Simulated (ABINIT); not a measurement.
# Quasiparticle gap of K2S (Fm-3m) in ABINIT

Wanted: ground state, empty states, screening and self-energy for K2S (Fm-3m).

Calculated with ABINIT 10.8.3; PBE and many-body steps on it, plane waves.

### 1. Starting point

The structure is cubic, space group Fm-3m (No. 225). The conventional cell has a = 7.391 Å, b = 7.391 Å, c = 7.391 Å, α = 90.00°, β = 90.00°, γ = 90.00°. Nearest to K lie 4 S at 3.20 Å. Nearest to S lie 8 K at 3.20 Å. Farther neighbours and most contacts between anions are not listed.

As a file:

```cif
data_structure
_symmetry_space_group_name_H-M 'P 1'
_symmetry_Int_Tables_number 1
_cell_length_a 5.2262
_cell_length_b 5.2262
_cell_length_c 5.2262
_cell_angle_alpha 60.000
_cell_angle_beta 60.000
_cell_angle_gamma 60.000
_cell_volume 100.94
loop_
_atom_site_label
_atom_site_type_symbol
_atom_site_fract_x
_atom_site_fract_y
_atom_site_fract_z
_atom_site_occupancy
K1 K 0.25000 0.25000 0.25000 1
K2 K 0.75000 0.75000 0.75000 1
S3 S 0.00000 0.00000 0.00000 1
```

The cell and positions come from the Crystallography Open Database and are kept as given unless a step says otherwise.

### 2. Ground state

This step: ABINIT 10.8.3; DFT, PBE, plane waves, norm-conserving pseudopotentials.

The ground-state density comes first.

File run.abi:

```
acell 3*1.0 Angstrom
rprim 
  -0.000000000000 3.695500000000 3.695500000000
  3.695500000000 -0.000000000000 3.695500000000
  3.695500000000 3.695500000000 -0.000000000000
ntypat 2
znucl 19 16
natom 3
typat 1 1 2
xred 
  0.250000000000 0.250000000000 0.250000000000
  0.750000000000 0.750000000000 0.750000000000
  0.000000000000 0.000000000000 0.000000000000
pp_dirpath "pseudos"
pseudos "K.upf, S.upf"
ecut 33
ngkpt 6 6 6
nshiftk 1
shiftk 0 0 0
kptopt 1
chksymbreak 0
nband 17
occopt 1
tolvrs 1e-10
nstep 60
prtwf 0
optforces 0
optstress 0
indata_prefix "in"
outdata_prefix "out"
tmpdata_prefix "tmp"
```

On the command line:

```sh
$ OMP_NUM_THREADS=1 mpirun -n 4 abinit run.abi > log
```

Numbers of over 12 decimals in the logs are rounded to 6 here.

The program printed:

```text
.Version 10.8.3 of ABINIT. v10.8.2 released Aug 2026.

 Symmetries : space group Fm -3 m (#225); Bravais cF (face-center cubic)
================================================================================
 Values of the parameters that define the memory need of the present run
     intxc =       0    ionmov =       0      iscf =       7    lmnmax =       6
     lnmax =       6     mgfft =      54  mpssoang =       3    mqgrid =    3001
     natom =       3  nloc_mem =       1    nspden =       1   nspinor =       1
    nsppol =       1      nsym =      48    n1xccc =    2501    ntypat =       2
    occopt =       1   xclevel =       2
-    mband =          17        mffmem =           1         mkmem =           4
       mpw =        6190          nfft =      157464          nkpt =          16
================================================================================
  Rough estimation (10% accuracy) of disk space for files :
================================================================================

--------------------------------------------------------------------------------
------------- Echo of variables that govern the present computation ------------
--------------------------------------------------------------------------------
 -outvars: echo values of preprocessed input variables --------
            acell      1.8897261259E+00  1.8897261259E+00  1.8897261259E+00 Bohr

      chksymbreak           0
             ecut      3.30000000E+01 Hartree
-          fftalg         312

              ixc     -101130
              kpt      0.00000000E+00  0.00000000E+00  0.00000000E+00
                       1.66666667E-01  0.00000000E+00  0.00000000E+00
                       3.33333333E-01  0.00000000E+00  0.00000000E+00
                       5.00000000E-01  0.00000000E+00  0.00000000E+00
                       1.66666667E-01  1.66666667E-01  0.00000000E+00
                       3.33333333E-01  1.66666667E-01  0.00000000E+00
                       5.00000000E-01  1.66666667E-01  0.00000000E+00
                      -3.33333333E-01  1.66666667E-01  0.00000000E+00
                      -1.66666667E-01  1.66666667E-01  0.00000000E+00
   [... 5 further rows ...]
                      -3.33333333E-01  3.33333333E-01  1.66666667E-01
                      -3.33333333E-01  5.00000000E-01  1.66666667E-01
         kptrlatt        6    0    0      0    6    0      0    0    6
          kptrlen      5.92568174E+01
P           mkmem           4
            natom           3
            nband          17
            ngfft          54      54      54
             nkpt          16
            nstep          60
             nsym          48
           ntypat           2
              occ      2.000000  2.000000  2.000000  2.000000  2.000000  2.000000
                       2.000000  2.000000  2.000000  2.000000  2.000000  2.000000
                       0.000000  0.000000  0.000000  0.000000  0.000000
        optforces           0
        optstress           0
            prtwf           0
            rprim     -0.0000000000E+00  3.6955000000E+00  3.6955000000E+00
[...]
spgroup         225

           tolvrs      1.00000000E-10

             xred      2.5000000000E-01  2.5000000000E-01  2.5000000000E-01
[...]
znucl       19.00000   16.00000

================================================================================

 chkinp: Checking input parameters for consistency.

================================================================================
== DATASET  1 ==================================================================
-   mpi_nproc: 4, omp_nthreads: 1 (-1 if OMP is not activated)

--- !DatasetInfo
iteration_state: {dtset: 1, }
dimensions: {natom: 3, nkpt: 16, mband: 17, nsppol: 1, nspinor: 1, nspden: 1, mpw: 6190, }
cutoff_energies: {ecut:  33.0, pawecutdg:  -1.0, }
electrons: {nelect:   2.40000000E+01, charge:   0.00000000E+00, occopt:   1.00000000E+00, tsmear:   1.00000000E-02, }

 Real(R)+Recip(G) space primitive vectors, cartesian coordinates (Bohr,Bohr^-1):
 R(1)=  0.0000000  6.9834829  6.9834829  G(1)= -0.0715975  0.0715975  0.0715975
 R(2)=  6.9834829  0.0000000  6.9834829  G(2)=  0.0715975 -0.0715975  0.0715975
 R(3)=  6.9834829  6.9834829  0.0000000  G(3)=  0.0715975  0.0715975 -0.0715975
 Unit cell volume ucvol=  6.8115542E+02 bohr^3
 Angles (23,13,12)=  6.00000000E+01  6.00000000E+01  6.00000000E+01 degrees

 getcut: wavevector=  0.0000  0.0000  0.0000  ngfft=  54  54  54
         ecut(hartree)=     33.000   => boxcut(ratio)=   2.11511

--- Pseudopotential description ------------------------------------------------
- K Generated using ONCVPSP code by D. R. Hamann
- 19.00000   9.00000  171031                  znucl, zion, pspdat
12 -101130 2 -1 2222                          pspcod,pspxc,lmax,lloc,mmax
     nproj     2     2     2
  pspatm : epsatm=    8.42413758
         --- l  ekb(1:nproj) -->
[...]
pspatm: atomic psp has been read  and splines computed

- S Generated using ONCVPSP code by D. R. Hamann
- 16.00000   6.00000  171031                  znucl, zion, pspdat
12 -101130 2 -1 1146                          pspcod,pspxc,lmax,lloc,mmax
     nproj     2     2     2
  pspatm : epsatm=    9.01821529
         --- l  ekb(1:nproj) -->
[...]
pspatm: atomic psp has been read  and splines computed

   6.20795771E+02                                ecore*ucvol(ha*bohr**3)
--------------------------------------------------------------------------------

_setup2: Arith. and geom. avg. npw (full set) are    6170.023    6170.008

================================================================================

--- !BeginCycle
iteration_state: {dtset: 1, }
solver: {iscf: 7, nstep: 60, nline: 4, wfoptalg: 0, }
tolerances: {tolvrs: 1.00E-10, }

     iter   Etot(hartree)      deltaE(h)  residm     vres2
 ETOT  1  -71.162727841318    -7.116E+01 3.729E-02 9.050E+02
 ETOT  2  -71.255172760298    -9.244E-02 1.017E-02 9.104E+01
 ETOT  3  -71.264903335253    -9.731E-03 2.040E-03 2.525E+00
 ETOT  4  -71.265058176640    -1.548E-04 1.296E-03 6.359E-02
 ETOT  5  -71.265060795038    -2.618E-06 9.894E-04 3.355E-03
 ETOT  6  -71.265060867956    -7.292E-08 2.894E-04 4.727E-04
 ETOT  7  -71.265060878475    -1.052E-08 3.807E-04 9.137E-05
 ETOT  8  -71.265060879995    -1.520E-09 2.096E-04 1.325E-05
 ETOT  9  -71.265060880234    -2.383E-10 2.088E-04 1.098E-07
 ETOT 10  -71.265060880236    -2.572E-12 1.701E-04 4.153E-09
 ETOT 11  -71.265060880238    -1.464E-12 1.900E-04 1.101E-10
 ETOT 12  -71.265060880235     2.146E-12 1.321E-04 9.507E-12

 At SCF step   12       vres2   =  9.51E-12 < tolvrs=  1.00E-10 =>converged.

--- !ResultsGS
iteration_state: {dtset: 1, }
comment   : Summary of ground state results
lattice_vectors:
- [ -0.0000000,   6.9834829,   6.9834829, ]
- [  6.9834829,  -0.0000000,   6.9834829, ]
- [  6.9834829,   6.9834829,  -0.0000000, ]
lattice_lengths: [   9.87614,    9.87614,    9.87614, ]
lattice_angles: [ 60.000,  60.000,  60.000, ] # degrees, (23, 13, 12)
lattice_volume:   6.8115542E+02
convergence: {deltae:  2.146E-12, res2:  9.507E-12, residm:  1.321E-04, diffor:  0.000E+00, }
etotal    :  -7.12650609E+01
entropy   :   0.00000000E+00
fermie    :   6.17436031E-02
cartesian_stress_tensor: null
pressure_GPa: null
xred      :
- [  2.5000E-01,   2.5000E-01,   2.5000E-01,  K]
- [  7.5000E-01,   7.5000E-01,   7.5000E-01,  K]
- [  0.0000E+00,   0.0000E+00,   0.0000E+00,  S]
cartesian_forces: null
force_length_stats: {min: null, max: null, mean: null, }

 Integrated electronic density in atomic spheres:
 ------------------------------------------------
 Atom  Sphere_radius  Integrated_density
[...]
2        2.00000          6.93116406
    3        2.00000          3.88367903
================================================================================

 ----iterations are completed or convergence reached----

 Mean square residual over all n,k,spin=   96.969E-08; max=  13.214E-05
 reduced coordinates (array xred) for    3 atoms
       0.250000000000      0.250000000000      0.250000000000
       0.750000000000      0.750000000000      0.750000000000
       0.000000000000      0.000000000000      0.000000000000
 rms dE/dt=  0.0000E+00; max dE/dt=  0.0000E+00; dE/dt below (all hartree)
    1       0.000000000000      0.000000000000      0.000000000000
    2       0.000000000000      0.000000000000      0.000000000000
    3       0.000000000000      0.000000000000      0.000000000000

 cartesian coordinates (angstrom) at end:
    1      1.847750     1.847750     1.847750
    2      5.543250     5.543250     5.543250
    3      0.000000     0.000000     0.000000
 length scales=  1.889726125908  1.889726125908  1.889726125908 bohr
              =  1.000000000000  1.000000000000  1.000000000000 angstroms
 prteigrs : about to open file out_EIG
 Fermi (or HOMO) energy (hartree) =   0.06174   Average Vxc (hartree)=  -0.27336
 Eigenvalues (hartree) for nkpt=  16  k points:
 kpt#   1, nband= 17, wtk=  0.00463, kpt=  0.0000  0.0000  0.0000 (reduced coord)
  -1.01174   -1.00865   -0.40887   -0.40887   -0.40887   -0.40001   -0.40001   -0.40001
  -0.29173    0.05434    0.05434    0.05434    0.14977    0.26265    0.26265    0.33668
   0.33668
 prteigrs : prtvol=0 or 1, do not print more k-points.

--- !EnergyTerms
iteration_state     : {dtset: 1, }
comment             : Components of total free energy in Hartree
kinetic             :  2.44997595901755E+01
hartree             :  1.69040891048402E+01
xc                  : -1.60388693117639E+01
Ewald energy        : -4.50189971773756E+01
psp_core            :  9.11386376255491E-01
local_psp           : -6.24657412572776E+01
non_local_psp       :  9.94331179491047E+00
total_energy        : -7.12650608802354E+01
total_energy_eV     : -1.93922109745544E+03
band_energy         : -9.16122722763190E+00

== END DATASET(S) ==============================================================
================================================================================

 -outvars: echo values of variables after computation  --------
           etotal     -7.1265060880E+01
            nband          17
             nkpt          16
          spgroup         225
 [... the other variables as echoed above ...]

 Calculation completed.
```

Elapsed: 24 s, on 4 MPI ranks of Arm Neoverse V1, shared host; peak memory 0.45 GiB.

Numbers from this step:

```yaml
total_energy: -1939.2211 eV
gap: 2.395 eV
k_of_the_valence_top: 0.5, 0.5, 0
k_of_the_conduction_bottom: 0, 0, 0
least_direct_gap: 2.597 eV
```

The gap is indirect, with the least direct gap 0.20 eV higher.

(Continued in part 2 of 3.)

[Paths, hosts, dates, memory and timing lines, banners, echoed tables and standing remarks are left out of the program output.]

[Logs are printed without paths, hosts, clocks, repeated set-up lines and the standing remarks that a program may print on its own settings, such as how far it seeks lower states.]

[Runs of the session that timed out or met a known fault of the program may be left out.]

[Hosts, paths, dates, database ids (printed as entryN), source tags and the programs' standing remarks are cut or masked in the printed files.]

[G0W0 gaps are taken among the corrected bands and points alone; a level outside them can change the order at an edge.]

[Where the unnamed code stands beside ABINIT at settings called matched, ABINIT's density can come from a denser mesh and the files from another edition; pairs whose starting gaps differed by over 0.03 eV were left out, so agreement reads better than it is.]
